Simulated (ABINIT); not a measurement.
# LiHF2 (C2/m): G0W0 in ABINIT against the wavefunction cutoff in GW, part 2 of 2

Wanted: the cheapest wavefunction cutoff in GW that holds the gap of LiHF2 (C2/m).

ABINIT 10.8.3; PBEsol and many-body steps on it, plane waves. Known limits of the many-body steps: not at the basis limit; coarse k mesh.

So far. Step 2 (Screening, 4×4×2 mesh, 22 bands, screening to 106.1 eV): Local fields lower ε∞ by 4 %. On a Γ-centred mesh this coarse the value itself is usually too large, while a short band sum pulls it down. Step 5 (18 Ha): The gap on the mesh goes from 8.41 eV to 12.74 eV, a correction of +4.33 eV.

## Step 6: Screening, 4×4×2 mesh, 22 bands, screening to 106.1 eV

This step: RPA screening on PBEsol, plane waves, norm-conserving pseudopotentials.

Input file run.abi:

```
acell 3*1.0 Angstrom
rprim 
  2.547496000000 -1.534899000000 0.000000000000
  2.547496000000 1.534899000000 0.000000000000
  -2.526944000000 -0.000000000000 4.201520000000
ntypat 3
znucl 3 1 9
natom 4
typat 1 2 3 3
xred 
  0.000000000000 0.000000000000 0.000000000000
  0.000000000000 0.000000000000 0.500000000000
  0.209803000000 0.209803000000 0.750702000000
  0.790197000000 0.790197000000 0.249298000000
pp_dirpath "pseudos"
pseudos "Li.upf, H.upf, F.upf"
ecut 36
ngkpt 4 4 2
nshiftk 1
shiftk 0 0 0
kptopt 1
chksymbreak 0
istwfk *1
occopt 1
irdwfk 1
optdriver 3
nband 22
ecuteps 3.9
inclvkb 2
awtr 1
symchi 1
ecutwfn 27
indata_prefix "in"
outdata_prefix "out"
tmpdata_prefix "tmp"
```

Command:

```sh
$ OMP_NUM_THREADS=1 mpirun -n 4 abinit run.abi > log
```

Log:

```text
.Version 10.8.3 of ABINIT. v10.8.2 released Aug 2026.

 Symmetries : space group C2/m (# 12); Bravais mC (1-face-center monocl.)
[... echo of the input left out ...]
== DATASET  1 ==================================================================
-   mpi_nproc: 4, omp_nthreads: 1 (-1 if OMP is not activated)

--- !DatasetInfo
iteration_state: {dtset: 1, }
dimensions: {natom: 4, nkpt: 14, mband: 22, nsppol: 1, nspinor: 1, nspden: 1, mpw: 1506, }
cutoff_energies: {ecut:  27.0, pawecutdg:  -1.0, }
[...]
--------------------------------------------------------------------------------
[... chi0 elements left out ...]
 For q-point:  0.000010 0.000020 0.000030
  dielectric constant =   2.0238
  dielectric constant without local fields =   2.1039

  Average fulfillment of the sum rule on Im[epsilon] for q-point    1 :     20.96  [%]
[... wings left out ...]
  q-point number  2        q = ( 0.250000, 0.000000, 0.000000) [r.l.u.]
--------------------------------------------------------------------------------
[... chi0 elements left out ...]
  Average fulfillment of the sum rule on Im[epsilon] for q-point    2 :     32.90  [%]

 [... 12 further q-points ...]
```

Run time: 3.2 s. Hardware: 4 MPI ranks of Arm Neoverse V2, shared host; peak memory 0.35 GiB; 12 s of CPU time.

Numbers from this step:

- ε∞ with local fields, on this mesh, along the program's q direction: 2.024
- the same without local fields: 2.104
- plasma frequency: 27.48 eV
- plane waves in the screening matrix: 89

## Step 7: 27 Ha

This step: G0W0 on PBEsol, plane waves, norm-conserving pseudopotentials.

Changes to run.abi since step 6:

```diff
@@ -25,8 +25,17 @@
 irdwfk 1
-optdriver 3
+optdriver 4
 nband 22
+gwcalctyp 0
+ecutsigx 27
+symsigma 1
+nkptgw 2
+kptgw 
+  0.0000000000 0.0000000000 0.5000000000
+  0.0000000000 0.0000000000 0.0000000000
+bdgw 
+  8 11
+  8 11
 ecuteps 3.9
-inclvkb 2
-awtr 1
-symchi 1
+irdscr 1
+ppmodel 1
 ecutwfn 27
```

Log:

```text
.Version 10.8.3 of ABINIT. v10.8.2 released Aug 2026.

 Symmetries : space group C2/m (# 12); Bravais mC (1-face-center monocl.)
[... echo of the input left out ...]
== DATASET  1 ==================================================================
-   mpi_nproc: 4, omp_nthreads: 1 (-1 if OMP is not activated)

--- !DatasetInfo
iteration_state: {dtset: 1, }
dimensions: {natom: 4, nkpt: 14, mband: 22, nsppol: 1, nspinor: 1, nspden: 1, mpw: 1506, }
cutoff_energies: {ecut:  27.0, pawecutdg:  -1.0, }
[...]
Band     E0 <VxcDFT>   SigX SigC(E0)      Z dSigC/dE  Sig(E)    E-E0       E
[...]
10   5.807 -10.772  -6.120  -2.265   0.900  -0.111  -8.623   2.149   7.956
       11  10.146  -8.553  -3.432  -2.444   0.905  -0.105  -6.130   2.422  12.569

== END DATASET(S) ==============================================================
================================================================================

 -outvars: echo values of variables after computation  --------
           etotal      0.0000000000E+00
            nband          22
             nkpt          14
          spgroup          12
 [... the other variables as echoed above ...]

 Calculation completed.
```

Elapsed: 2.1 s, on 4 MPI ranks; peak memory 0.1 GiB.

This step gave:

- G0W0 gap on the points computed: 12.85 eV
- starting gap on the mesh: 8.408 eV
- k of the valence top: 0, 0, 0
- k of the conduction bottom: 0, 0, 0
- least direct G0W0 gap on the computed points: 12.85 eV

Against the run before, the gap moves by +0.103 eV.

## Step 8: Screening, 4×4×2 mesh, 22 bands, screening to 106.1 eV

This step: RPA screening on PBEsol, plane waves, norm-conserving pseudopotentials.

Changes to run.abi since step 7:

```diff
@@ -25,18 +25,8 @@
 irdwfk 1
-optdriver 4
+optdriver 3
 nband 22
-gwcalctyp 0
-ecutsigx 27
-symsigma 1
-nkptgw 2
-kptgw 
-  0.0000000000 0.0000000000 0.5000000000
-  0.0000000000 0.0000000000 0.0000000000
-bdgw 
-  8 11
-  8 11
 ecuteps 3.9
-irdscr 1
-ppmodel 1
-ecutwfn 27
+inclvkb 2
+awtr 1
+symchi 1
 indata_prefix "in"
```

Log:

```text
.Version 10.8.3 of ABINIT. v10.8.2 released Aug 2026.

 Symmetries : space group C2/m (# 12); Bravais mC (1-face-center monocl.)
[... echo of the input left out ...]
== DATASET  1 ==================================================================
-   mpi_nproc: 4, omp_nthreads: 1 (-1 if OMP is not activated)

--- !DatasetInfo
iteration_state: {dtset: 1, }
dimensions: {natom: 4, nkpt: 14, mband: 22, nsppol: 1, nspinor: 1, nspden: 1, mpw: 2327, }
cutoff_energies: {ecut:  36.0, pawecutdg:  -1.0, }
[...]
--------------------------------------------------------------------------------
[... chi0 elements left out ...]
 For q-point:  0.000010 0.000020 0.000030
  dielectric constant =   2.0211
  dielectric constant without local fields =   2.1010

  Average fulfillment of the sum rule on Im[epsilon] for q-point    1 :     20.97  [%]
[... wings left out ...]
  q-point number  2        q = ( 0.250000, 0.000000, 0.000000) [r.l.u.]
--------------------------------------------------------------------------------
[... chi0 elements left out ...]
  Average fulfillment of the sum rule on Im[epsilon] for q-point    2 :     32.91  [%]

 [... 12 further q-points ...]
```

Elapsed: 3.8 s, on 4 MPI ranks; peak memory 0.42 GiB; 15 s of CPU time.

This step gave:

| Item | Value |
| --- | --- |
| ε∞ with local fields, on this mesh, along the program's q direction | 2.021 |
| the same without local fields | 2.101 |
| plasma frequency | 27.48 eV |
| plane waves in the screening matrix | 89 |

## Step 9: 36 Ha

This step: G0W0 on PBEsol, plane waves, norm-conserving pseudopotentials.

Changes to run.abi since step 8:

```diff
@@ -25,8 +25,17 @@
 irdwfk 1
-optdriver 3
+optdriver 4
 nband 22
+gwcalctyp 0
+ecutsigx 36
+symsigma 1
+nkptgw 2
+kptgw 
+  0.0000000000 0.0000000000 0.5000000000
+  0.0000000000 0.0000000000 0.0000000000
+bdgw 
+  8 11
+  8 11
 ecuteps 3.9
-inclvkb 2
-awtr 1
-symchi 1
+irdscr 1
+ppmodel 1
 indata_prefix "in"
```

Log:

```text
.Version 10.8.3 of ABINIT. v10.8.2 released Aug 2026.

 Symmetries : space group C2/m (# 12); Bravais mC (1-face-center monocl.)
[... echo of the input left out ...]
== DATASET  1 ==================================================================
-   mpi_nproc: 4, omp_nthreads: 1 (-1 if OMP is not activated)

--- !DatasetInfo
iteration_state: {dtset: 1, }
dimensions: {natom: 4, nkpt: 14, mband: 22, nsppol: 1, nspinor: 1, nspden: 1, mpw: 2327, }
cutoff_energies: {ecut:  36.0, pawecutdg:  -1.0, }
[...]
Band     E0 <VxcDFT>   SigX SigC(E0)      Z dSigC/dE  Sig(E)    E-E0       E
[...]
10   5.807 -10.780  -6.129  -2.263   0.900  -0.111  -8.631   2.150   7.957
       11  10.146  -8.563  -3.435  -2.443   0.905  -0.105  -6.132   2.431  12.577

== END DATASET(S) ==============================================================
================================================================================

 -outvars: echo values of variables after computation  --------
           etotal      0.0000000000E+00
            nband          22
             nkpt          14
          spgroup          12
 [... the other variables as echoed above ...]

 Calculation completed.
```

It took 2.3 s on 4 MPI ranks; peak memory 0.11 GiB; 8.8 s of CPU time.

This step gave:

| Quantity | Value |
| --- | --- |
| G0W0 gap on the points computed | 12.88 eV |
| starting gap on the mesh | 8.408 eV |
| k of the valence top | 0, 0, 0 |
| k of the conduction bottom | 0, 0, 0 |
| least direct G0W0 gap on the computed points | 12.88 eV |

Against the run before, the gap moves by +0.039 eV.

## Step 10: The runs together

Times are wall times on 4 MPI ranks of Arm Neoverse V2, shared host, good to a factor of about two. A run's time includes the screening step that it read.

```csv
run,mesh,bands,screening cutoff (eV),DFT gap (eV),gap on the mesh (eV),direct (eV),ε∞ used,time
10.8 Ha,4×4×2,22,106.1,8.408,12.418,12.418,2.11,4 s
18 Ha,4×4×2,22,106.1,8.408,12.742,12.742,2.05,4.7 s
27 Ha,4×4×2,22,106.1,8.408,12.845,12.845,2.02,5.2 s
36 Ha,4×4×2,22,106.1,8.408,12.884,12.884,2.02,6.1 s
```

## Step 11: Outcome

```json
{
 "10.8 Ha": "12.418 eV",
 "18 Ha": "12.742 eV",
 "27 Ha": "12.845 eV",
 "36 Ha": "12.884 eV",
 "known limits": "not at the basis limit; coarse k mesh"
}
```

In words: The setting moved: wavefunction cutoff in GW. From 10.8 Ha to 36 Ha the gap moves by +0.47 eV. The last step still moves it by +0.039 eV. Bands and screening cutoff are coupled, so a series along one setting does not show full convergence. The exchange cutoff follows the wavefunction cutoff here. Bands and cutoff are finite, so the gap is not at the basis limit. The miss can reach some tenths of an eV and take either sign; the mesh is an error of its own. In the G0W0 runs levels were corrected at 2 k points alone, so a gap called «on the mesh» is the least over those, and an edge elsewhere would be missed. The 4×4×2 mesh is coarse for this cell, which bears on the long-range parts of exchange and screening.

[Paths, hosts, dates, memory and timing lines, banners, echoed tables and standing remarks are left out of the program output.]

[Logs are printed without paths, hosts, clocks, repeated set-up lines and the standing remarks that a program may print on its own settings, such as how far it seeks lower states.]

[Runs of the session that timed out or met a known fault of the program may be left out.]

[Hosts, paths, dates, database ids (printed as entryN), source tags and the programs' standing remarks are cut or masked in the printed files.]

[G0W0 gaps are taken among the corrected bands and points alone; a level outside them can change the order at an edge.]

[Where the unnamed code stands beside ABINIT at settings called matched, ABINIT's density can come from a denser mesh and the files from another edition; pairs whose starting gaps differed by over 0.03 eV were left out, so agreement reads better than it is.]
